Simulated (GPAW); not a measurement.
# Zr L₃-edge XANES of ZrSi (Cmcm), part 2 of 3

What does one-electron theory with a core hole give for the Zr L₃ edge of ZrSi (Cmcm)?

GPAW 26.7.0; X-ray absorption from dipole matrix elements to empty bands, plane-wave PAW LDA.

So far. Step 2 (The field without a hole): The mesh shows no gap, so the system is treated as a metal and the core electron is put at the Fermi level (neutral cell). Step 3 (Spectrum without a core hole, Zr atom 1): Main maxima below 30 eV (height): 2.8 eV (2.35) and 20.4 eV (0.60). At an L edge the dipole rule selects empty d (and weakly s) states on the absorber, and the strong line at the onset measures the empty part of its d band.

## Step 5: Spectrum with XCH, Zr atom 1

The holes are 6.5 Å apart. In GPAW the data set carries the hole's charge, so charge=0 means a charged cell and charge=-1 a neutral one. The excited electron is kept in the cell, where it fills the lowest empty states and screens the hole. After the field has converged, empty bands are computed with the density fixed and the dipole matrix elements are summed.

xas.py

```python
import numpy as np
from ase import Atoms
from ase.parallel import parprint, paropen
from gpaw import GPAW, PW, FermiDirac, Mixer, MixerDif, setup_paths
from gpaw.test import gen
setup_paths.insert(0, '.')
gen('Zr', name='fch2p', xcname='LDA', corehole=(2, 1, 1), write_xml=True)
from gpaw.mpi import world
world.barrier()

atoms = Atoms('Zr8Si8',
    cell=[[1.882, 4.9585, -3.748],
     [1.882, -4.9585, -3.748],
     [-7.528, 0, 0]],
    scaled_positions=[[0.7294, 0.0206, 0.6875],
     [0.2294, 0.5206, 0.9375],
     [0.7294, 0.0206, 0.1875],
     [0.2294, 0.5206, 0.4375],
     [0.7706, 0.4794, 0.5625],
     [0.2706, 0.9794, 0.8125],
     [0.7706, 0.4794, 0.0625],
     [0.2706, 0.9794, 0.3125],
     [0.4526, 0.2974, 0.6875],
     [0.9526, 0.7974, 0.9375],
     [0.4526, 0.2974, 0.1875],
     [0.9526, 0.7974, 0.4375],
     [0.0474, 0.2026, 0.5625],
     [0.5474, 0.7026, 0.8125],
     [0.0474, 0.2026, 0.0625],
     [0.5474, 0.7026, 0.3125]],
    pbc=True)
atoms.calc = calc = GPAW(legacy_gpaw=True, mode=PW(430, force_complex_dtype=True), xc='LDA', setups={0: 'fch2p'},
    kpts={'size': (3, 3, 3), 'gamma': True}, occupations=FermiDirac(0.1),
    charge=-1, mixer=Mixer(0.1, 5, 50), maxiter=150,
    convergence={'density': 0.0001, 'eigenstates': 1e-6}, txt='scf.txt')
energy = atoms.get_potential_energy() + calc.get_reference_energy()
ef = calc.get_fermi_level()
out = dict(energy=energy, fermi=ef, forces=atoms.get_forces().tolist())
parprint(f'all-electron energy {energy:.4f} eV, Fermi level {ef:.4f} eV')
ev = np.array([[calc.get_eigenvalues(k, s) for k in range(len(calc.get_ibz_k_points()))] for s in range(calc.get_number_of_spins())])
out['homo'], out['lumo'], out['counts'] = ev[ev < ef].max(), ev[ev > ef].min(), sorted(set((ev < ef).sum((0, 2)).tolist()))
out['filled'] = (ev[:, 0] < ef).sum(1).tolist()

from ase.units import Ha
from gpaw.xas import dipole_matrix_elements
nb = int(calc.get_number_of_electrons() / 2) + 209
top, nb = nb, nb + 8 + nb // 12
nscf = calc.fixed_density(kpts={'size': (3, 3, 3), 'gamma': True}, nbands=nb,
    convergence={'bands': top, 'eigenstates': 5e-3}, maxiter=60, txt='nscf.txt')
cell = atoms.cell.array
ops = [cell.T @ U.T @ np.linalg.inv(cell.T) for U in nscf.wfs.kd.symmetry.op_scc]
E = np.arange(-6, 34, 0.1)
fwhm = np.interp(E, [4, 25], [1.57, 3.5])
Y, X, zero, highest = 0, 0, 1e9, 1e9
for spin in range(nscf.get_number_of_spins()):
    wfs = nscf.wfs
    mine = wfs.bd.get_slice()  # this rank's bands
    A = dipole_matrix_elements(wfs.setups[0])
    eps = np.zeros((wfs.kd.nibzkpts, nb))
    d = np.zeros((3, A.shape[1], wfs.kd.nibzkpts, nb), complex)
    for kpt in wfs.kpt_u:
        if kpt.s == spin and 0 in kpt.P_ani:
            eps[kpt.k, mine] = kpt.eps_n * Ha
            d[:, :, kpt.k, mine] = (kpt.weight * wfs.nspins / 2) ** 0.5 * np.inner(A, kpt.P_ani[0])
    world.sum(eps)
    world.sum(d)
    T = np.einsum('amkn,bmkn->abkn', d, d.conj()).real
    T = sum(np.einsum('ai,ijkn,bj->abkn', R, T, R) for R in ops) / len(ops)
    empty = eps > ef
    zero, highest = min(zero, eps[empty].min()), min(highest, eps[:, top - 1].min())
    lines = [(eps, T, empty)] if spin == 0 else lines + [(eps, T, empty)]
for eps, T, empty in lines:
    f = np.einsum('aakn->akn', T).reshape(3, -1)
    x = eps.ravel() - zero
    w = np.interp(x, E, fwhm) / 2.35482
    g = np.exp(-0.5 * ((E[:, None] - x) / w) ** 2) / (w * (2 * np.pi) ** 0.5)
    Y = Y + (f * empty.ravel()) @ g.T
    X = X + (f * ~empty.ravel()) @ g.T
out.update(E=E.round(2).tolist(), xas=Y.tolist(), xes=X.tolist(), zero=zero, valid=highest - zero, nk=len(eps), nb=nb)
for i in range(0, len(E), 10):
    parprint(f'{E[i]:7.2f}', *(f'{v:10.3e}' for v in Y[:, i]))
import json
with paropen('out.json', 'w') as f:
    json.dump(out, f)
```

Launch:

```sh
$ OMP_NUM_THREADS=1 mpirun -n 4 gpaw python xas.py
```

Numbers of over 12 decimals in the logs are rounded to 6 here.

Output:

```text
Input parameters:
  charge: -1
  convergence: {density: 0.0001,
                eigenstates: 1e-06}
  kpts: {gamma: True,
         size: (3, 3, 3)}
  maxiter: 150
  mixer: {backend: pulay,
          beta: 0.1,
          method: separate,
          nmaxold: 5,
          weight: 50}
  mode: {ecut: 430.0,
         force_complex_dtype: True,
         name: pw}
  occupations: {fixmagmom: False,
                name: fermi-dirac,
                width: 0.1}
  setups: {0: fch2p}

Initialize ...

[... PAW data sets ...]

Reference energy: -842910.847702  # eV

Spin-paired calculation

[... convergence settings ...]
Symmetries present (total): 1
  [... symmetry matrices ...]

27 k-points: 3 x 3 x 3 Monkhorst-Pack grid
14 k-points in the irreducible part of the Brillouin zone
       k-points in crystal coordinates                weights
   0:     0.00000000    0.00000000    0.00000000          1/27
   1:     0.00000000    0.00000000    0.33333333          2/27
   2:     0.00000000    0.33333333   -0.33333333          2/27
   3:     0.00000000    0.33333333    0.00000000          2/27
   4:     0.00000000    0.33333333    0.33333333          2/27
   5:     0.33333333   -0.33333333   -0.33333333          2/27
   6:     0.33333333   -0.33333333    0.00000000          2/27
   7:     0.33333333   -0.33333333    0.33333333          2/27
   8:     0.33333333    0.00000000   -0.33333333          2/27
   9:     0.33333333    0.00000000    0.00000000          2/27
          ...
  13:     0.33333333    0.33333333    0.33333333          2/27

Wave functions: Plane wave expansion
  Cutoff energy: 430.000 eV
  Number of coefficients (min, max): 5613, 5699
  Pulay-stress correction: 0.000000 eV/Ang^3 (de/decut=0.000000)
  Using FFTW library
  Wavefunction extrapolation:
    Improved wavefunction reuse through dual PAW basis

Occupation numbers: Fermi-Dirac:
  width: 0.1000  # eV

Eigensolver
   Davidson(niter=2)

Densities:
  Coarse grid: 32*32*40 grid
  Fine grid: 64*64*80 grid
  Total Charge: 0.000000

Density mixing:
  Method: separate
  Backend: pulay
  Linear mixing parameter: 0.1
  old densities: 5
  Width of damping distribution: 1.1
  Damping of long wavelength oscillations: 50

[... Hamiltonian set-up ...]
Number of atoms: 16
Number of atomic orbitals: 136
Number of bands in calculation: 82
Number of valence electrons: 129
Bands to converge: occupied

... initialized

Initializing position-dependent things.

Density initialized from atomic densities
Creating initial wave functions:
  82 bands from LCAO basis set

             Si Zr     SiZr

              Si        Si
        Zr        Zr
                   Zr        Zr
             Si        Si

            ZrSi     Zr Si

Atomic positions and initial magnetic moments

Positions:
   0 Zr    -3.764000    3.514585   -2.811000    ( 0.0000,  0.0000,  0.0000)
   1 Zr    -5.646000   -1.443915   -2.811000    ( 0.0000,  0.0000,  0.0000)
   2 Zr     0.000000    3.514585   -2.811000    ( 0.0000,  0.0000,  0.0000)
   3 Zr    -1.882000   -1.443915   -2.811000    ( 0.0000,  0.0000,  0.0000)
   4 Zr    -1.882000    1.443915   -4.685000    ( 0.0000,  0.0000,  0.0000)
   5 Zr    -3.764000   -3.514585   -4.685000    ( 0.0000,  0.0000,  0.0000)
   6 Zr     1.882000    1.443915   -4.685000    ( 0.0000,  0.0000,  0.0000)
[...]
13 Si    -3.764000   -0.769559   -4.685000    ( 0.0000,  0.0000,  0.0000)
  14 Si     0.000000   -0.769559   -0.937000    ( 0.0000,  0.0000,  0.0000)
  15 Si     0.000000   -0.769559   -4.685000    ( 0.0000,  0.0000,  0.0000)

Unit cell:
           periodic     x           y           z      points  spacing
  1. axis:    yes    1.882000    4.958500   -3.748000    32     0.1869
  2. axis:    yes    1.882000   -4.958500   -3.748000    32     0.1869
  3. axis:    yes   -7.528000    0.000000    0.000000    40     0.1682

  Lengths:   6.494317   6.494317   7.528000
  Angles:  106.845494 106.845494  99.549894

Effective grid spacing dv^(1/3) = 0.1897

iter:   1  -151.791537
iter:   2  -141.246068   -0.41  -1.06
iter:   3  -140.851688   -1.36  -1.32
iter:   4  -140.243995   -1.20  -1.38
iter:   5  -140.264806   -1.88  -1.59
iter:   6  -140.457197   -1.85  -1.73
iter:   7  -140.293179   -2.02  -1.81
iter:   8  -140.290177   -2.27  -2.27
iter:   9  -140.285914c  -3.35  -2.75
iter:  10  -140.285163c  -4.32  -2.87
iter:  11  -140.284302c  -4.09  -2.99
iter:  12  -140.284196c  -4.75  -3.37
iter:  13  -140.284148c  -5.22  -3.54
iter:  14  -140.284153c  -5.89  -3.73
iter:  15  -140.284160c  -6.08c -3.90
iter:  16  -140.284157c  -6.81c -4.11c

Converged after 16 iterations.

Dipole moment: (-0.039130, -0.093233, 0.091163) |e|*Ang

Energy contributions relative to reference atoms: (reference = -842910.847702)

Kinetic:        +81.923537
Potential:      -77.552571
External:        +0.000000
XC:            -146.748182
Entropy (-ST):   -0.207959
Local:           +2.197037
SIC:             +0.000000
--------------------------
Free energy:   -140.388137
Extrapolated:  -140.284157

Showing only first 2 kpts
 Kpt  Band  Eigenvalues  Occupancy
  0    62      9.00451    1.99979
  0    63     10.04053    0.46246
  0    64     10.22684    0.08919
  0    65     10.30732    0.04089

  1    62      9.20121    1.99850
  1    63      9.27828    1.99675
  1    64      9.39393    1.98971
[...]
Fermi level: 9.92039

No gap
No difference between direct/indirect transitions

Forces in eV/Ang:
  0 Zr    0.00000    0.28151   -0.00000
  1 Zr    0.00464    0.08777    0.02579
  2 Zr    0.00000    0.06959   -0.00000
  3 Zr   -0.00464    0.08777   -0.02579
  4 Zr   -0.06160   -0.08228    0.01427
  5 Zr    0.06160   -0.08228   -0.01427
  6 Zr    0.11767   -0.07147    0.00710
[...]
13 Si    0.24450   -0.24140   -0.27094
 14 Si    0.23620   -0.23768    0.23059
 15 Si   -0.23620   -0.23768   -0.23059
Scalar-relativistic atomic LDA calculation for Zr (Zirconium, Z=40)
Core hole in 2p state (2p occupation: 5.0)
750 radial gridpoints.
|------------------------------------------------|
|------------------------------------------------|
[... the atom generator's iteration count ...]

Energy contributions:
-------------------------
Kinetic:    +3608.183840
XC:          -105.876327
Potential:  -7013.161509
-------------------------
Total:      -3510.853996

state      eigenvalue         ekin         rmax
-----------------------------------------------
1s^2.0 :  -659.319864   829.991303        0.024
2s^2.0 :   -94.022295   169.358225        0.136
2p^5.0 :   -84.711298   163.756660        0.109
3s^2.0 :   -16.168244    44.633662        0.403
3p^6.0 :   -13.026087    41.547362        0.394
3d^10.0:    -7.813394    37.134274        0.334
4s^2.0 :    -2.562275    10.019892        1.041
4p^6.0 :    -1.713640     8.160692        1.124
4d^2.0 :    -0.526558     4.297580        1.415
5s^2.0 :    -0.430573     1.604074        2.789
5p^0.0 :    -0.273498     1.088363        3.372
-----------------------------------------------
(units: Bohr and Hartree)

Generating PAW setup
Kinetic energy of the core from tauc = 3590.317645531353
Cutoffs:
rc(s)=2.500
rc(p)=2.520
rc(d)=2.350
rc(vbar)=2.400
rc(comp)=2.370
rc(nct)=2.520

Kinetic energy of the core states: 3527.376594
Charge: 1.0
Core electrons: 27.0
Valence electrons: 12.0
Pseudo-core charge: 0.000503
Shape function alpha=1.780
Pseudo-electron charge 6.353819
state    eigenvalue         norm
--------------------------------
4s(2) :    -2.562275     0.463866
5s(2) :    -0.430573     0.974142
4p(6) :    -1.713640     0.351200
5p(0) :    -0.273498     0.962939
4d(2) :    -0.526558     0.685051
*d    :     0.473442
--------------------------------

Diagonalizing with gridspacing h=0.050

state   all-electron     PAW
-------------------------------
4s:      -2.562275    -2.562766
4p:      -1.713640    -1.714321
4d:      -0.526558    -0.527181
*f:                   -0.033204
-------------------------------
all-electron energy -843051.1319 eV, Fermi level 9.9204 eV
[...]
31.00  1.032e-05  1.050e-05  1.035e-05
  32.00  1.099e-05  1.134e-05  1.126e-05
  33.00  1.186e-05  1.201e-05  1.200e-05
```

Elapsed: 1.9 min, on 4 MPI ranks of Intel Xeon 6975P-C (Granite Rapids), shared host; peak memory 0.58 GiB.

The Zr L₃ spectrum, Zr atom 1, excited-electron core hole (neutral cell) (energy from the lowest empty level; intensity scaled to a mean of 1 over the first 20 eV; polarised curves are means over the symmetry-equivalent atoms):

```csv
E (eV),isotropic,ε ∥ x,ε ∥ y,ε ∥ z
-2.0,0.00,0.00,0.00,0.00
-1.4,0.04,0.04,0.04,0.04
-0.8,0.26,0.25,0.27,0.25
-0.2,0.88,0.83,0.93,0.87
0.4,1.79,1.69,1.86,1.81
1.0,2.60,2.56,2.59,2.65
1.6,3.05,3.16,2.87,3.12
2.2,2.90,2.99,2.70,3.02
2.8,2.27,2.26,2.17,2.38
3.4,1.78,1.80,1.76,1.76
4.0,1.62,1.70,1.65,1.51
4.6,1.45,1.50,1.51,1.35
5.2,1.21,1.19,1.27,1.17
5.8,1.01,0.96,1.03,1.05
6.4,0.88,0.82,0.86,0.95
7.0,0.78,0.74,0.77,0.82
7.6,0.71,0.68,0.76,0.68
8.2,0.67,0.66,0.77,0.60
8.8,0.67,0.67,0.75,0.58
9.4,0.65,0.67,0.69,0.59
10.0,0.60,0.63,0.61,0.58
10.6,0.55,0.57,0.54,0.55
11.2,0.53,0.54,0.51,0.55
11.8,0.55,0.56,0.50,0.58
12.4,0.57,0.59,0.49,0.61
13.0,0.57,0.61,0.49,0.63
13.6,0.57,0.58,0.50,0.61
14.2,0.55,0.55,0.51,0.58
14.8,0.53,0.51,0.52,0.54
15.4,0.50,0.48,0.52,0.50
16.0,0.47,0.45,0.50,0.46
16.6,0.46,0.44,0.49,0.45
17.2,0.47,0.45,0.50,0.46
17.8,0.49,0.47,0.52,0.49
18.4,0.51,0.49,0.54,0.52
19.0,0.54,0.52,0.55,0.54
19.6,0.55,0.54,0.55,0.56
20.2,0.55,0.54,0.55,0.56
20.8,0.53,0.54,0.53,0.53
21.4,0.51,0.52,0.51,0.50
22.0,0.48,0.49,0.49,0.46
22.6,0.46,0.47,0.48,0.43
23.2,0.45,0.46,0.46,0.42
23.8,0.44,0.45,0.45,0.41
24.4,0.43,0.44,0.44,0.41
25.0,0.43,0.43,0.42,0.42
25.6,0.42,0.43,0.41,0.43
26.2,0.42,0.43,0.41,0.44
26.8,0.43,0.43,0.41,0.44
27.4,0.43,0.43,0.42,0.44
28.0,0.44,0.44,0.43,0.44
28.6,0.45,0.45,0.45,0.45
29.2,0.47,0.47,0.47,0.46
29.8,0.49,0.49,0.49,0.49
30.4,0.52,0.52,0.52,0.51
31.0,0.54,0.54,0.55,0.54
31.6,0.57,0.56,0.57,0.57
```

Main maxima below 30 eV (height): 1.8 eV (3.08) and 19.8 eV (0.55). 

## Step 6: Reference energy of the cell

The cell and mesh change for the next run, so it gets a reference energy of its own.

scf.py

```python
import numpy as np
from ase import Atoms
from ase.parallel import parprint, paropen
from gpaw import GPAW, PW, FermiDirac, Mixer, MixerDif, setup_paths
from gpaw.test import gen
setup_paths.insert(0, '.')
gen('Zr', name='nch2p', xcname='LDA', corehole=(2, 1, 0), write_xml=True)
from gpaw.mpi import world
world.barrier()

atoms = Atoms('Zr2Si2',
    cell=[[0, 0, -3.748],
     [-3.764, 0, 0],
     [-1.882, 4.9585, 0]],
    scaled_positions=[[0.75, 0.6456, 0.7088],
     [0.25, 0.3544, 0.2912],
     [0.75, 0.9224, 0.1552],
     [0.25, 0.0776, 0.8448]],
    pbc=True)
atoms.calc = calc = GPAW(legacy_gpaw=True, mode=PW(430, force_complex_dtype=True), xc='LDA', setups={0: 'nch2p'},
    kpts={'size': (5, 5, 5), 'gamma': True}, occupations=FermiDirac(0.1),
    charge=0, mixer=Mixer(0.1, 5, 50), maxiter=150,
    convergence={'density': 0.0001, 'eigenstates': 1e-6}, txt='scf.txt')
energy = atoms.get_potential_energy() + calc.get_reference_energy()
ef = calc.get_fermi_level()
out = dict(energy=energy, fermi=ef, forces=atoms.get_forces().tolist())
parprint(f'all-electron energy {energy:.4f} eV, Fermi level {ef:.4f} eV')
ev = np.array([[calc.get_eigenvalues(k, s) for k in range(len(calc.get_ibz_k_points()))] for s in range(calc.get_number_of_spins())])
out['homo'], out['lumo'], out['counts'] = ev[ev < ef].max(), ev[ev > ef].min(), sorted(set((ev < ef).sum((0, 2)).tolist()))
out['filled'] = (ev[:, 0] < ef).sum(1).tolist()
import json
with paropen('out.json', 'w') as f:
    json.dump(out, f)
```

Launch:

```sh
$ OMP_NUM_THREADS=1 mpirun -n 4 gpaw python scf.py
```

Output:

```text
Input parameters:
  convergence: {density: 0.0001,
                eigenstates: 1e-06}
  kpts: {gamma: True,
         size: (5, 5, 5)}
  maxiter: 150
  mixer: {backend: pulay,
          beta: 0.1,
          method: separate,
          nmaxold: 5,
          weight: 50}
  mode: {ecut: 430.0,
         force_complex_dtype: True,
         name: pw}
  occupations: {fixmagmom: False,
                name: fermi-dirac,
[...]
<dir> UserWarning: Initial realspace grid (18,20,27) inconsistent with symmetries.
  warnings.warn(
<dir> UserWarning: Using symmetrized grid: (18,27,27).

  warnings.warn('Using symmetrized grid: ({},{},{}).\n'.format(*N_c))
<dir> UserWarning: Initial realspace grid (18,20,27) inconsistent with symmetries.
  warnings.warn(
<dir> UserWarning: Using symmetrized grid: (18,27,27).

  warnings.warn('Using symmetrized grid: ({},{},{}).\n'.format(*N_c))
all-electron energy -211322.8456 eV, Fermi level 9.9127 eV
[key lines of the parts left out:]
Converged after 16 iterations.
Dipole moment: (-0.000000, 0.000000, -0.000000) |e|*Ang
Free energy:    -32.312158
Fermi level: 9.91267
```

The job ended after 9.2 s (4 MPI ranks; peak memory 0.2 GiB; 36 s of CPU time).

## Step 7: Spectrum with XCH, Zr atom 1

A smaller cell brings the holes closer; here they are 3.7 Å apart.

Changed against the first core-hole run: supercell atoms from 16 to 4; the field's mesh follows (3×3×3 to 5×5×5).

xas.py: that of step 5 with these lines changed.

```diff
@@ -10,25 +10,13 @@
 
-atoms = Atoms('Zr8Si8',
-    cell=[[1.882, 4.9585, -3.748],
-     [1.882, -4.9585, -3.748],
-     [-7.528, 0, 0]],
-    scaled_positions=[[0.7294, 0.0206, 0.6875],
-     [0.2294, 0.5206, 0.9375],
-     [0.7294, 0.0206, 0.1875],
-     [0.2294, 0.5206, 0.4375],
-     [0.7706, 0.4794, 0.5625],
-     [0.2706, 0.9794, 0.8125],
-     [0.7706, 0.4794, 0.0625],
-     [0.2706, 0.9794, 0.3125],
-     [0.4526, 0.2974, 0.6875],
-     [0.9526, 0.7974, 0.9375],
-     [0.4526, 0.2974, 0.1875],
-     [0.9526, 0.7974, 0.4375],
-     [0.0474, 0.2026, 0.5625],
-     [0.5474, 0.7026, 0.8125],
-     [0.0474, 0.2026, 0.0625],
-     [0.5474, 0.7026, 0.3125]],
+atoms = Atoms('Zr2Si2',
+    cell=[[0, 0, -3.748],
+     [-3.764, 0, 0],
+     [-1.882, 4.9585, 0]],
+    scaled_positions=[[0.75, 0.6456, 0.7088],
+     [0.25, 0.3544, 0.2912],
+     [0.75, 0.9224, 0.1552],
+     [0.25, 0.0776, 0.8448]],
     pbc=True)
 atoms.calc = calc = GPAW(legacy_gpaw=True, mode=PW(430, force_complex_dtype=True), xc='LDA', setups={0: 'fch2p'},
-    kpts={'size': (3, 3, 3), 'gamma': True}, occupations=FermiDirac(0.1),
+    kpts={'size': (5, 5, 5), 'gamma': True}, occupations=FermiDirac(0.1),
     charge=-1, mixer=Mixer(0.1, 5, 50), maxiter=150,
@@ -45,5 +33,5 @@
 from gpaw.xas import dipole_matrix_elements
-nb = int(calc.get_number_of_electrons() / 2) + 209
+nb = int(calc.get_number_of_electrons() / 2) + 55
 top, nb = nb, nb + 8 + nb // 12
-nscf = calc.fixed_density(kpts={'size': (3, 3, 3), 'gamma': True}, nbands=nb,
+nscf = calc.fixed_density(kpts={'size': (5, 5, 5), 'gamma': True}, nbands=nb,
     convergence={'bands': top, 'eigenstates': 5e-3}, maxiter=60, txt='nscf.txt')
```

Launch:

```sh
$ OMP_NUM_THREADS=1 mpirun -n 4 gpaw python xas.py
```

Output:

```text
Input parameters:
  charge: -1
  convergence: {density: 0.0001,
                eigenstates: 1e-06}
  kpts: {gamma: True,
         size: (5, 5, 5)}
  maxiter: 150
  mixer: {backend: pulay,
          beta: 0.1,
          method: separate,
          nmaxold: 5,
          weight: 50}
  mode: {ecut: 430.0,
         force_complex_dtype: True,
         name: pw}
  occupations: {fixmagmom: False,
[...]
warnings.warn('Using symmetrized grid: ({},{},{}).\n'.format(*N_c))
<dir> UserWarning: Initial realspace grid (18,20,27) inconsistent with symmetries.
  warnings.warn(
<dir> UserWarning: Using symmetrized grid: (18,27,27).

  warnings.warn('Using symmetrized grid: ({},{},{}).\n'.format(*N_c))
all-electron energy -209082.5665 eV, Fermi level 9.8167 eV
[...]
32.00  1.127e-05  1.146e-05  1.148e-05
  33.00  1.227e-05  1.239e-05  1.211e-05
[key lines of the parts left out:]
Converged after 17 iterations.
Dipole moment: (0.180387, -0.134322, 0.128834) |e|*Ang
Free energy:    -43.413048
Fermi level: 9.81670
```

Run time: 18 s. Hardware: 4 MPI ranks; peak memory 0.26 GiB; 70 s of CPU time.

These settings depart from the first run's and aren't meant as converged.

The scaled spectrum changes by 9 % r.m.s. The highest intensity below 24 eV goes from 1.8 eV (3.08) to 1.4 eV (3.13).

```csv
E (eV),first run,this run
-2.0,0.00,0.00
-0.5,0.52,0.46
1.0,2.60,2.92
2.5,2.61,2.21
4.0,1.62,1.75
5.5,1.11,1.03
7.0,0.78,0.79
8.5,0.67,0.72
10.0,0.60,0.58
11.5,0.54,0.56
13.0,0.57,0.54
14.5,0.54,0.53
16.0,0.47,0.49
17.5,0.48,0.48
19.0,0.54,0.54
20.5,0.54,0.55
22.0,0.48,0.47
23.5,0.44,0.43
25.0,0.43,0.42
26.5,0.43,0.43
28.0,0.44,0.45
29.5,0.48,0.49
31.0,0.54,0.55
```

(Part 2 of 3 ends here.)

[Banner, clock and machine lines of the logs are left out without a mark of their own.]

[Logs are printed without paths, hosts, clocks, repeated set-up lines and the standing remarks that a program may print on its own settings, such as how far it seeks lower states.]

[Hosts, paths, dates, database ids (printed as entryN), source tags and the programs' standing remarks are cut or masked in the printed files.]

[Lists of maxima count a maximum above −3 eV only where it reaches 4 % of the highest in the window and stands out from its surroundings by 2 % of it (1.5 % where it reaches 55 %); shoulders and weaker maxima are passed over, and of the rest the first, up to two pre-edge ones and the few strongest are named.]
